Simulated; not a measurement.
# Collinear magnetic orders of MnBr2

A self-consistent run ends on one state, which hangs on the start. Several orders of MnBr2 are therefore started and their energies compared.

Program: an electronic-structure code. Level of theory: PBEsol with U = 4 eV on Mn d; plane-wave spin-polarised DFT, collinear, PAW, self-consistent single point; PAW set soft_1. Results are calculated unless marked as measured.

The database entry behind the starting cell has ideal inner coordinates that were not refined, so it need not match the best structure at ambient conditions.

## (1) The structure

Symmetry: P-3m1, No. 164, trigonal system. The conventional cell has a = 3.820 Å, b = 3.820 Å, c = 6.190 Å, α = 90.00°, β = 90.00°, γ = 120.00°. Nearest to Mn lie 6 Br at 2.69 Å. Nearest to Br lie 3 Mn at 2.69 Å. Farther neighbours and most contacts between anions are not listed.

## (2) Start 1: ferro +

The first start has every moment pointing the same way.

input.yaml reads:

```yaml
crystal:
  lattice:
    - [3.82, 0.0, 0.0]
    - [-1.91, 3.3082170425, 0.0]
    - [0.0, 0.0, 6.19]
  atoms:
    - { symbol: Mn, position: [0.0, 0.0, 0.0], spin: 4.5 }
    - { symbol: Br, position: [0.3333333333, 0.6666666667, 0.25] }
    - { symbol: Br, position: [0.6666666667, 0.3333333333, 0.75] }
magnetization:
  spin_polarized: true
kpoints:
  mp_grid: { grid: [8, 8, 6] }
hamiltonian:
  xc: pbesol
  hubbard: { sites: [{ species: Mn, l: d, u_eff: 4.0 }] }
  pseudopotentials: { kind: paw, paw: { folder: soft_1 }, xc_functional: pbe }
scf:
  occupations: { method: fermi_dirac, width: 0.05 }
checkpoint:
  write: ground.run
  compress: false
  write_wavefunctions: false
  write_every: 100000
```

Command:

```
$ dft run input.yaml --threads 4 --pin off --max-ram 8192MiB --backend cpu --events-out ev --progress --plain --runs-dir out
```

Numbers of over 12 decimals in the logs are rounded to 6 here.

Log:

```text
Mn: projections on atomic orbitals take those of the free atom [Ne] 3s2 3p6 3d5 4s2, of charge +0.00 (hamiltonian.pseudopotentials.projection_atoms); the dataset's partial waves leave at most 9.1e-7 of an orbital's norm unspanned inside its sphere
Br: projections on atomic orbitals take those of the free atom [Ar 3d10] 4s2 4p5, of charge +0.00 (hamiltonian.pseudopotentials.projection_atoms); the dataset's partial waves leave at most 2.2e-6 of an orbital's norm unspanned inside its sphere
Engine: dft, aarch64-unknown-linux-gnu
Pseudopotentials: kind: paw
Pseudopotential: Mn, paw, valence charge 15, recommended cutoff 420 eV (normal), soft_1/Mn.paw
Pseudopotential: Br, paw, valence charge 7, recommended cutoff 420 eV (normal), soft_1/Br.paw
Functional definition: PBEsol
  exchange = pbesol_x
  correlation = pbesol_c
Crystal: 3 atoms, lattice volume = 78.225 Å³
Basis set: ecut = 420 eV, 1521 PW (Γ)
Bands: 21, of which v1, the nominal top of the filled ones, is band 15 counted from 1 (14 counted from 0)
Symmetry: 12 space group operations
Space group: P-3m1 (ITA 164), of the structure as read, at distance tolerance 4.3e-5 Å
Magnetic group: BNS 164.85 (UNI 1315), of the structure as read, at distance tolerance 4.3e-5 Å
k-points: 50 of 384
Non-local potential: Mn, projectors of the file, l = 0: 3, l = 1: 2, l = 2: 3, l = 3: 1
Non-local potential: Br, projectors of the file, l = 0: 2, l = 1: 2, l = 2: 2
PAW form: soft (Blöchl's): semilocal exchange-correlation on the pseudo side does not see the compensation charge
PAW frozen core: Mn, regenerated for the run's functional, and the local potential with it (the file was generated under x = pbe(κ = 0.804, μ = 0.219515), c = pbe(β = 0.066725))
PAW frozen core: Br, regenerated for the run's functional, and the local potential with it (the file was generated under x = pbe(κ = 0.804, μ = 0.219515), c = pbe(β = 0.066725))
PAW one-centre angular grid: Mn, 590 points (default); XC on 64 Gauss nodes
PAW one-centre angular grid: Br, 110 points (default); XC on 64 Gauss nodes
Initial density: superposition of atomic densities (chi_scale 0.1, normalization cell, long waves kept (reshape's long-wave potential 0.18 eV rms))
Starting moments: Σ|m| = 4.5 μB on 1 of 3 sites
Initial wavefunctions: pseudopotential atomic-orbital guess
Functional: x = pbesol(κ = 0.804, μ = 0.123457), c = pbesol(β = 0.046)
SCF iter   1: F=—  HF=-9350.022588 eV  |F-HF|=—  |Δ(HF+E_count)|=         —  Δρ=3.19e-1 (↑7.79e-2 ↓3.19e-1)  dr2=1.67e2  dr2_m=1.22e1  M=0.892 μB ∫|m|=1.501 μB  β_m=0.30  ethr=3.10e-3  ⟨swp⟩=5.8  Hψ=9409  notcnv=0
preconditioner: auto → Kerker (q_TF=auto, 2.312 Å⁻¹)  [metal: Δε(μ)=0.017 eV  Ē_g=10.126 eV  σ=0.050 eV  W_gap=0.08  n_scr=22 (ndim 8)  ℏωp=19.2 eV  f_vac=0.024  D(μ)=4.03/eV (n_scr^D=36)]
spin=Collinear: Kerker preconditioning applied to the charge; magnetization (m = ρ↑ − ρ↓) channel mixes plain (no charge-response kernel on spin).
SCF iter   2: F=—  HF=-9344.444895 eV  |F-HF|=—  |Δ(HF+E_count)|=    5.58e0  Δρ=8.60e-2 (↑4.23e-2 ↓8.60e-2)  dr2=6.10e0  dr2_m=1.04e0  M=5.000 μB ∫|m|=5.001 μB  β_m=1.00  ethr=3.10e-3  ⟨swp⟩=4.0  Hψ=6382  notcnv=0  defer=66
preconditioner: auto → Resta (q_TF=auto, 2.312 Å⁻¹)  ε∞=4.3  [insulator: Δε(μ)=1.951 eV  Ē_g=10.564 eV  σ=0.050 eV  W_gap=1.00  n_scr=22 (ndim 8)  ℏωp=19.2 eV  f_vac=0.009  D(μ)=0.00/eV (n_scr^D=0)  ε∞_Penn≈4.3]
spin=Collinear: Resta preconditioning applied to the charge; magnetization (m = ρ↑ − ρ↓) channel mixes plain (no charge-response kernel on spin).
SCF iter   3: F=—  HF=-9342.860143 eV  |F-HF|=—  |Δ(HF+E_count)|=    1.58e0  Δρ=3.68e-2 (↑2.00e-2 ↓3.68e-2)  dr2=1.71e0  dr2_m=6.85e-2  M=5.000 μB ∫|m|=5.001 μB  β_m=1.00  ethr=3.10e-3  ⟨swp⟩=3.0  Hψ=5073  notcnv=0  defer=123
SCF iter   4: F=—  HF=-9342.650728 eV  |F-HF|=—  |Δ(HF+E_count)|=   2.09e-1  Δρ=1.10e-2 (↑1.10e-2 ↓8.70e-3)  dr2=8.89e-2  dr2_m=5.46e-2  M=5.000 μB ∫|m|=5.001 μB  β_m=0.30  ethr=3.10e-3  ⟨swp⟩=2.8  Hψ=4892  notcnv=0  defer=161
Mixer restart at iter 4: flushing history
spin-set hold released at iteration 4 (site moments contracting): the magnetisation degrees of freedom join the quasi-Newton model from the next iteration; the mixer history was flushed
SCF iter   5: F=—  HF=-9342.907250 eV  |F-HF|=—  |Δ(HF+E_count)|=   2.57e-1  Δρ=7.34e-3 (↑6.76e-3 ↓7.34e-3)  dr2=5.27e-2  dr2_m=2.70e-2  M=5.000 μB ∫|m|=5.001 μB  β_m=0.65  ethr=3.07e-4  ⟨swp⟩=2.8  Hψ=3027  notcnv=0  defer=161
SCF iter   6: F=—  HF=-9343.176965 eV  |F-HF|=—  |Δ(HF+E_count)|=   2.70e-1  Δρ=3.51e-3 (↑3.51e-3 ↓9.01e-4)  dr2=8.58e-3  dr2_m=2.02e-3  M=5.000 μB ∫|m|=5.001 μB  β_m=0.57  ethr=1.82e-4  ⟨swp⟩=2.6  Hψ=4071  notcnv=0  defer=162
SCF iter   7: F=—  HF=-9343.173423 eV  |F-HF|=—  |Δ(HF+E_count)|=   3.54e-3  Δρ=5.97e-4 (↑5.46e-4 ↓5.97e-4)  dr2=7.00e-4  dr2_m=9.85e-5  M=5.000 μB ∫|m|=5.001 μB  β_m=0.77  ethr=2.96e-5  ⟨swp⟩=2.0  Hψ=4220  notcnv=0  defer=162
SCF iter   8: F=—  HF=-9343.174263 eV  |F-HF|=—  |Δ(HF+E_count)|=   8.39e-4  Δρ=1.69e-4 (↑1.69e-4 ↓1.39e-4)  dr2=1.11e-4  dr2_m=2.52e-6  M=5.000 μB ∫|m|=5.001 μB  β_m=0.88  ethr=2.41e-6  ⟨swp⟩=2.0  Hψ=2984  notcnv=0  defer=162
SCF iter   9: F=—  HF=-9343.174414 eV  |F-HF|=—  |Δ(HF+E_count)|=   1.51e-4  Δρ=4.12e-5 (↑3.87e-5 ↓4.12e-5)  dr2=9.62e-6  dr2_m=2.29e-7  M=5.000 μB ∫|m|=5.001 μB  β_m=0.94  ethr=3.81e-7  ⟨swp⟩=2.0  Hψ=2789  notcnv=0  defer=162
SCF iter  10: F=—  HF=-9343.174433 eV  |F-HF|=—  |Δ(HF+E_count)|=   1.92e-5  Δρ=1.53e-5 (↑1.53e-5 ↓1.27e-5)  dr2=6.15e-7  dr2_m=7.40e-9  M=5.000 μB ∫|m|=5.001 μB  β_m=0.97  ethr=3.32e-8  ⟨swp⟩=2.0  Hψ=3051  notcnv=0  defer=162
iter 11 met the thresholds in force, and the SCF goes on: an eigenvalue changes by 0.54 meV, over its tolerance of 0.50 meV (output.eigenvalues, Limitations)
SCF iter  11: F=-9343.174434 eV  HF=-9343.174434 eV  |F-HF|=7.64e-8  |Δ(HF+E_count)|=   1.02e-6  Δρ=6.24e-6 (↑6.24e-6 ↓3.09e-6)  dr2=6.23e-8  dr2_m=3.67e-9  M=5.000 μB ∫|m|=5.001 μB  β_m=0.98  ethr=3.45e-10  ⟨swp⟩=3.0  Hψ=4579  notcnv=0
SCF iter  12: F=-9343.174434 eV  HF=-9343.174434 eV  |F-HF|=6.35e-9  |Δ(HF+E_count)|=   1.07e-7  Δρ=1.39e-6 (↑1.39e-6 ↓9.26e-7)  dr2=4.27e-9  dr2_m=9.64e-11  M=5.000 μB ∫|m|=5.001 μB  ethr=2.15e-10  ⟨swp⟩=1.0  Hψ=5718  notcnv=0
SCF 1 converged in 12 iterations: F = -9343.174434 eV  dr2 = 4.27e-9
  greatest PAW one-centre occupation: 1.000 electrons in one spin orbital (limit 2), on the Mn atom at site 0 (counted from 0), in its partial waves of l = 1
SCF converged after 12 iterations
an eigenvalue changed by more than its tolerance at an iteration that met the thresholds in force, so the SCF went on 1 time: the last check found none over its tolerance
Magnetization: 5.0000 μB (17.0000 up, 12.0000 down)
Absolute magnetization: 5.0001 μB (∫|ρ↑−ρ↓|, with the PAW one-centre terms)
Spin contamination: 0.0093 ħ² per cell (⟨S²⟩ above its minimum at these occupations)
Per-site moments (μB) at R_I (Å): [(4.548856, 1.111371), (0.054900, 1.111371), (0.054900, 1.111371)]
Free energy (F): -9343.174434 eV
Harris-Foulkes:  -9343.174434 eV  (|F-HF|=6.35e-9)
Internal energy: -9343.174434 eV  (E = F + TS)
E sigma→0 (E₀):  -9343.174434 eV
Fermi energy:    6.247217 eV
--- Per-component energies (eV) ---
  E_band       = -410.496321
  E_kinetic    = 574.063243
  E_local      = -3756.843789  (includes V_loc(G=0)·N_el)
  E_nonlocal   = 573.597727
  E_hartree    = 1463.846529
  E_xc         = -494.507458
  E_vxc        = -352.323646  (∫ρ·V_xc dr)
  E_hubbard    = 0.495400  (on-site DFT+U / exact-exchange correction)
  E_vhub       = -9.509272  (the Hubbard potential's part of the band-sum identity)
  E_paw        = -5841.171915  (= ΣΔE_a)
  E_vpaw       = -367.171963  (= ΣTr[D̂ρ^β])
  E_aug_tail   = 0.000096  (compensation charges beyond the density's cutoff)
  E_ewald      = -1863.008460
  E_core_change = 0.354192  (= ΣΔE_core)
  E_smearing   = -0.000000  (= −TS)
  E_closure    = 0.000000  (closes the sum)
  Σ components = -9343.174434   (vs F -9343.174434, Δ=0.00e0)
Occupation matrices written to <dir>
```

The job ended after 3 s (4 threads of Arm Neoverse V2, shared host; peak memory 0.45 GiB).

Reading the cycles: dr2 is the Hartree energy of the density residual (eV), the measure of convergence; HF is the Harris–Foulkes estimate of the energy, which meets the free energy F at convergence.

Site moment by atom:

| atom | site moment (μB) |
| --- | --- |
| Mn1 | 4.55 |
| Br2 | 0.05 |
| Br3 | 0.05 |

The run ends ferromagnetic, with moments up to 4.55 μB.

## (3) Start 2: antiferro q=(0,1/2,0) +−

Wavevectors q are in fractions of the reciprocal vectors of the first cell as typed.

Opposed moments come next; the k mesh has the same density, so that energies compare.

The shells start from the occupation matrices of the lowest run so far, in the hope that the orders share one orbital state.

This order needs a doubled cell of 6 atoms.

input.yaml reads:

```yaml
crystal:
  lattice:
    - [3.82, 0.0, 0.0]
    - [-3.82, 6.616434085, 0.0]
    - [0.0, 0.0, 6.19]
  atoms:
    - { symbol: Mn, position: [0.0, 0.0, 0.0], spin: 4.5 }
    - { symbol: Mn, position: [0.0, 0.5, 0.0], spin: -4.5 }
    - { symbol: Br, position: [0.3333333333, 0.3333333334, 0.25] }
    - { symbol: Br, position: [0.3333333333, 0.8333333333, 0.25] }
    - { symbol: Br, position: [0.6666666667, 0.1666666666, 0.75] }
    - { symbol: Br, position: [0.6666666667, 0.6666666666, 0.75] }
magnetization:
  spin_polarized: true
kpoints:
  mp_grid: { grid: [8, 4, 6] }
hamiltonian:
  xc: pbesol
  hubbard:
    occupation_matrices:
      a0_more:
        matrix:
          - [0.998, 0.0, 0.0, 0.0, 0.0]
          - [0.0, 0.9976, 0.0, 0.0, -0.0003]
          - [0.0, 0.0, 0.9976, -0.0003, 0.0]
          - [0.0, 0.0, -0.0003, 0.9978, 0.0]
          - [0.0, -0.0003, 0.0, 0.0, 0.9978]
      a0_less:
        matrix:
          - [0.0197, 0.0, 0.0, 0.0, 0.0]
          - [0.0, 0.0718, 0.0, 0.0, 0.0378]
          - [0.0, 0.0, 0.0718, 0.0378, 0.0]
          - [0.0, 0.0, 0.0378, 0.048, 0.0]
          - [0.0, 0.0378, 0.0, 0.0, 0.048]
    sites:
      - { site: 0, l: d, u_eff: 4.0, starting_ns: [{ spin: up, occupation_matrix: a0_more }, { spin: down, occupation_matrix: a0_less }] }
      - { site: 1, l: d, u_eff: 4.0, starting_ns: [{ spin: up, occupation_matrix: a0_less }, { spin: down, occupation_matrix: a0_more }] }
  pseudopotentials: { kind: paw, paw: { folder: soft_1 }, xc_functional: pbe }
scf:
  occupations: { method: fermi_dirac, width: 0.05 }
  lower_state_search: "off"
checkpoint:
  write: ground.run
  compress: false
  write_wavefunctions: false
  write_every: 100000
```

Log:

```text
[...]
Crystal: 6 atoms, lattice volume = 156.451 Å³
Basis set: ecut = 420 eV, 3079 PW (Γ)
Bands: 41, of which v1, the nominal top of the filled ones, is band 29 counted from 1 (28 counted from 0)
Symmetry: 4 space group operations
[...]
k-points: 66 of 192
[...]
Starting moments: Σ|m| = 9 μB on 2 of 6 sites
Starting magnetic order: antiferromagnet; a translation exchanges its spin sublattices: spin-degenerate at every k-point
[...]
WARN: the translation (0, 0.5, 0) carries every atom to within crystal.symmetry.tolerance of an atom of its element with the starting moment reversed, but both spin channels are solved: site 2 translated lies 7.07e-11 (fractional; 3.31e-10 Å) from site 3 (counted from 0 in this solve's list of atoms, which can differ from the deck's where the deck declares a space group, asks for a supercell or sets defects), and one [...]
SCF iter   1: F=—  HF=-18700.083136 eV  |F-HF|=—  |Δ(HF+E_count)|=         —  Δρ=2.26e-1 (↑2.26e-1 ↓2.26e-1)  dr2=3.21e2  dr2_m=2.27e1  M=-0.000 μB ∫|m|=3.059 μB  β_m=0.30  ethr=3.10e-3  ⟨swp⟩=7.2  Hψ=23190  notcnv=0  defer=50
[...]
SCF iter  12: F=-18686.350778 eV  HF=-18686.350778 eV  |F-HF|=6.69e-9  |Δ(HF+E_count)|=   1.17e-7  Δρ=1.35e-6 (↑1.35e-6 ↓1.24e-6)  dr2=7.84e-9  dr2_m=3.65e-10  M=0.000 μB ∫|m|=9.771 μB  ethr=1.02e-10  ⟨swp⟩=1.0  Hψ=13339  notcnv=0
SCF 1 converged in 12 iterations: F = -18686.350778 eV  dr2 = 7.84e-9
[...]
SCF converged after 12 iterations
[...]
Magnetization: 0.0000 μB (29.0000 up, 29.0000 down)
Absolute magnetization: 9.7708 μB (∫|ρ↑−ρ↓|, with the PAW one-centre terms)
[...]
Per-site moments (μB) at R_I (Å): [(4.539530, 1.111371), (-4.539530, 1.111371), (-0.016592, 1.111371), (0.016592, 1.111371), (0.016592, 1.111371), (-0.016592, 1.111371)]
Free energy (F): -18686.350778 eV
[...]
Internal energy: -18686.350778 eV  (E = F + TS)
E sigma→0 (E₀):  -18686.350778 eV
Fermi energy:    6.282469 eV
[...]
--- Specified on-site occupations, and those of the state reported ---
  electrons in the specified blocks: 10.4962 specified, 10.5040 found
  site 0 (l=d) ↓: largest change of an orbital's occupation 0.0023; electrons 0.2593 specified, 0.2622 found; spectral distance 0.0017
  site 1 (l=d) ↑: largest change of an orbital's occupation 0.0023; electrons 0.2593 specified, 0.2622 found; spectral distance 0.0017
[...]
Occupation matrices written to <dir>
```

Elapsed: 16 s, on 4 threads; peak memory 0.98 GiB; 64 s of CPU time.

Site moment by atom:

| atom | site moment (μB) |
| --- | --- |
| Mn1 | 4.54 |
| Mn2 | -4.54 |
| Br3 | -0.02 |
| Br4 | 0.02 |
| Br5 | 0.02 |
| Br6 | -0.02 |

The run ends antiferromagnetic, with moments up to 4.54 μB, 0.318 meV an atom below the first run in free energy.

## (4) Start 3: antiferro q=(0,0,1/2) +−

A self-consistent run from these starting moments shows which magnetic state they lead to.

To compare like with like, the orbital state of the lowest run so far is carried over.

This order needs a doubled cell of 6 atoms.

This run holds the same structure in another cell (b 7.640 → 3.820 Å, c 6.190 → 12.380 Å).

input.yaml reads:

```yaml
crystal:
  lattice:
    - [3.82, 0.0, 0.0]
    - [-1.91, 3.3082170425, 0.0]
    - [0.0, 0.0, 12.38]
  atoms:
    - { symbol: Mn, position: [0.0, 0.0, 0.0], spin: 4.5 }
    - { symbol: Mn, position: [0.0, 0.0, 0.5], spin: -4.5 }
    - { symbol: Br, position: [0.3333333333, 0.6666666667, 0.125] }
    - { symbol: Br, position: [0.3333333333, 0.6666666667, 0.625] }
    - { symbol: Br, position: [0.6666666667, 0.3333333333, 0.375] }
    - { symbol: Br, position: [0.6666666667, 0.3333333333, 0.875] }
magnetization:
  spin_polarized: true
kpoints:
  mp_grid: { grid: [8, 8, 3] }
hamiltonian:
  xc: pbesol
  hubbard:
    occupation_matrices:
      a0_more:
        matrix:
          - [0.998, 0.0, 0.0001, 0.0, 0.0]
          - [0.0, 0.9972, 0.0, 0.0, -0.0003]
          - [0.0001, 0.0, 0.9974, -0.0003, 0.0]
          - [0.0, 0.0, -0.0003, 0.9978, 0.0]
          - [0.0, -0.0003, 0.0, 0.0, 0.9979]
      a0_less:
        matrix:
          - [0.0205, 0.0, -0.0006, -0.0002, 0.0]
          - [0.0, 0.0741, 0.0, 0.0, 0.0378]
          - [-0.0006, 0.0, 0.0721, 0.0375, 0.0]
          - [-0.0002, 0.0, 0.0375, 0.0477, 0.0]
          - [0.0, 0.0378, 0.0, 0.0, 0.0478]
    sites:
      - { site: 0, l: d, u_eff: 4.0, starting_ns: [{ spin: up, occupation_matrix: a0_more }, { spin: down, occupation_matrix: a0_less }] }
      - { site: 1, l: d, u_eff: 4.0, starting_ns: [{ spin: up, occupation_matrix: a0_less }, { spin: down, occupation_matrix: a0_more }] }
  pseudopotentials: { kind: paw, paw: { folder: soft_1 }, xc_functional: pbe }
scf:
  occupations: { method: fermi_dirac, width: 0.05 }
  lower_state_search: "off"
checkpoint:
  write: ground.run
  compress: false
  write_wavefunctions: false
  write_every: 100000
```

Log:

```text
[...]
Free energy (F): -18686.351029 eV
[...]
Internal energy: -18686.351029 eV  (E = F + TS)
E sigma→0 (E₀):  -18686.351029 eV
Fermi energy:    6.243229 eV
[...]
--- Specified on-site occupations, and those of the state reported ---
  electrons in the specified blocks: 10.5010 specified, 10.5018 found
[...]
Occupation matrices written to <dir>
[key lines of the parts left out:]
SCF converged after 13 iterations
Magnetization: 0.0000 μB (29.0000 up, 29.0000 down)
```

Wall time 7.7 s (4 threads); peak memory 0.9 GiB.

Site moment by atom:

| atom | site moment (μB) |
| --- | --- |
| Mn1 | 4.55 |
| Mn2 | -4.55 |
| Br3 | 0.05 |
| Br4 | -0.05 |
| Br5 | -0.05 |
| Br6 | 0.05 |

The run ends antiferromagnetic, with moments up to 4.55 μB, 0.360 meV an atom below the first run in free energy.

## (5) Order 4, typed as antiferro q=(0,1/2,1/2) +−

A self-consistent run from these starting moments shows which magnetic state they lead to.

The shells start from the occupation matrices of the lowest run so far, in the hope that the orders share one orbital state.

The cell is doubled to 6 atoms to hold this order.

This run holds the same structure in another cell (b 3.820 → 7.640 Å, c 12.380 → 7.274 Å, α 90.0 → 58.3°, β 90.0 → 105.2°).

input.yaml reads:

```yaml
crystal:
  lattice:
    - [3.82, 0.0, 0.0]
    - [-3.82, 6.616434085, 0.0]
    - [-1.91, 3.3082170425, 6.19]
  atoms:
    - { symbol: Mn, position: [0.0, 0.0, 0.0], spin: 4.5 }
    - { symbol: Mn, position: [0.0, 0.5, 0.0], spin: -4.5 }
    - { symbol: Br, position: [0.3333333333, 0.2083333333, 0.25] }
    - { symbol: Br, position: [0.3333333333, 0.7083333333, 0.25] }
    - { symbol: Br, position: [0.6666666667, 0.7916666666, 0.75] }
    - { symbol: Br, position: [0.6666666667, 0.2916666666, 0.75] }
magnetization:
  spin_polarized: true
kpoints:
  mp_grid: { grid: [10, 5, 10] }
hamiltonian:
  xc: pbesol
  hubbard:
    occupation_matrices:
      a0_more:
        matrix:
          - [0.998, 0.0, 0.0, 0.0, 0.0]
          - [0.0, 0.9976, 0.0, 0.0, -0.0003]
          - [0.0, 0.0, 0.9976, -0.0003, 0.0]
          - [0.0, 0.0, -0.0003, 0.9978, 0.0]
          - [0.0, -0.0003, 0.0, 0.0, 0.9978]
      a0_less:
        matrix:
          - [0.0198, 0.0, 0.0, 0.0, 0.0]
          - [0.0, 0.072, 0.0, 0.0, 0.038]
          - [0.0, 0.0, 0.072, 0.038, 0.0]
          - [0.0, 0.0, 0.038, 0.0483, 0.0]
          - [0.0, 0.038, 0.0, 0.0, 0.0483]
    sites:
      - { site: 0, l: d, u_eff: 4.0, starting_ns: [{ spin: up, occupation_matrix: a0_more }, { spin: down, occupation_matrix: a0_less }] }
      - { site: 1, l: d, u_eff: 4.0, starting_ns: [{ spin: up, occupation_matrix: a0_less }, { spin: down, occupation_matrix: a0_more }] }
  pseudopotentials: { kind: paw, paw: { folder: soft_1 }, xc_functional: pbe }
scf:
  occupations: { method: fermi_dirac, width: 0.05 }
  lower_state_search: "off"
checkpoint:
  write: ground.run
  compress: false
  write_wavefunctions: false
  write_every: 100000
```

Log:

```text
[...]
Crystal: 6 atoms, lattice volume = 156.451 Å³
Basis set: ecut = 420 eV, 3045 PW (Γ)
Bands: 41, of which v1, the nominal top of the filled ones, is band 29 counted from 1 (28 counted from 0)
Symmetry: 4 space group operations
[...]
k-points: 141 of 500
[...]
Starting moments: Σ|m| = 9 μB on 2 of 6 sites
[...]
Free energy (F): -18686.350397 eV
[...]
Internal energy: -18686.350397 eV  (E = F + TS)
E sigma→0 (E₀):  -18686.350397 eV
Fermi energy:    6.287603 eV
[...]
--- Specified on-site occupations, and those of the state reported ---
  electrons in the specified blocks: 10.4984 specified, 10.5036 found
[...]
Occupation matrices written to <dir>
[key lines of the parts left out:]
SCF converged after 12 iterations
Magnetization: 0.0000 μB (29.0000 up, 29.0000 down)
```

Elapsed: 15 s, on 4 threads; peak memory 1.5 GiB.

The run ends antiferromagnetic, with moments up to 4.54 μB, 0.255 meV an atom below the first run in free energy.

(Continued in part 2 of 2.)

[Logs and program files are shortened in this print: banners, set-up blocks, solver, clock and traceback lines can be left out without a mark of their own.]

[Logs are printed without paths, hosts, clocks, repeated set-up lines and the standing remarks that a program may print on its own settings, such as how far it seeks lower states.]

[Hosts, paths, dates, database ids (printed as entryN), source tags and the programs' standing remarks are cut or masked in the printed files.]

[Where a cell is said to come from a database of computed structures, the database is the Materials Project.]
